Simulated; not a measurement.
The system is Li2CuO2, space group C2/m.

The structure is monoclinic, space group C2/m (No. 12). The conventional cell has a = 6.503 Å, b = 2.869 Å, c = 5.295 Å, α = 90.00°, β = 103.22°, γ = 90.00°. Nearest to Li lie 4 O at 1.98 to 2.02 Å. Nearest to Cu lie 4 O at 1.99 Å. Nearest to O lie 4 Li at 1.98 to 2.02 Å and 2 Cu at 1.99 Å. Farther neighbours and most contacts between anions are not listed.

```yaml
crystal:
  lattice:
    - [3.25152, -1.43443, 0.00000]
    - [6.50305, 2.86887, 0.00000]
    - [2.04095, 1.43443, 5.15445]
  atoms:
    - { symbol: Li, position: [0.17201, 0.76270, 0.64662] }
    - { symbol: Li, position: [0.17201, 0.26270, 0.64662] }
    - { symbol: Li, position: [0.82799, 0.23730, 0.35338] }
    - { symbol: Li, position: [0.82799, 0.73730, 0.35338] }
    - { symbol: Cu, position: [0.50000, 0.25000, 0.00000] }
    - { symbol: Cu, position: [0.50000, 0.75000, 0.00000] }
    - { symbol: O, position: [0.10545, 0.92431, 0.25683] }
    - { symbol: O, position: [0.10545, 0.42431, 0.25683] }
    - { symbol: O, position: [0.89455, 0.07569, 0.74317] }
    - { symbol: O, position: [0.89455, 0.57569, 0.74317] }
```

Level of theory: PBEsol with U = 7.8 eV on Cu d; plane-wave spin-polarised DFT, collinear, default PAW files, self-consistent single point. Run with cutoff 420 eV, 11×6×6 k-mesh, Fermi-Dirac occupations, smearing width 0.05 eV, search for lower states off, initial order antiferro q=(0,1/2,1/2) +-, supercell matrix ([1, 0, 0], [0, 2, 0], [0, 1, 1]), start orbitals matrices of the lowest run so far, PAW set soft 2, starting moments 0 0 0 0 1 -1 0 0 0 0 μB. Functional: PBEsol with U = 7.8 eV on Cu d. The cell is a computed entry of a database, at its computed volume; whether it is the phase that this substance takes at low temperature was not checked, so the results belong to this structure alone. The program's own search for lower states was off in the run that this rests on.

**Question.** What does the calculation give for the site moment?

Opposed moments of equal size cancel, so the cell has no net moment. Symmetry leaves 3 kinds of site among the 10 atoms, and equivalent atoms carry values of equal size. Of the site moment by atom, the largest in size is 0.590 μB, on Cu5.

Site moment by atom:

```csv
atom,site moment (μB)
Li1,0.004
Li2,-0.004
Li3,-0.004
Li4,0.004
Cu5,0.590
Cu6,-0.590
O7,0.002
O8,-0.002
O9,-0.002
O10,0.002
```

Measured cost: 25 s on 4 threads of Arm Neoverse V1, shared host (SCF, PBEsol+U, spin-polarised, Li2CuO2, 10 atoms, k-mesh 11×6×6, cutoff 420 eV).

[Logs and program files are shortened in this print: banners, set-up blocks, solver, clock and traceback lines can be left out without a mark of their own.]

[Logs are printed without paths, hosts, clocks, repeated set-up lines and the standing remarks that a program may print on its own settings, such as how far it seeks lower states.]

[Hosts, paths, dates, database ids (printed as entryN), source tags and the programs' standing remarks are cut or masked in the printed files.]

[Where a cell is said to come from a database of computed structures, the database is the Materials Project.]
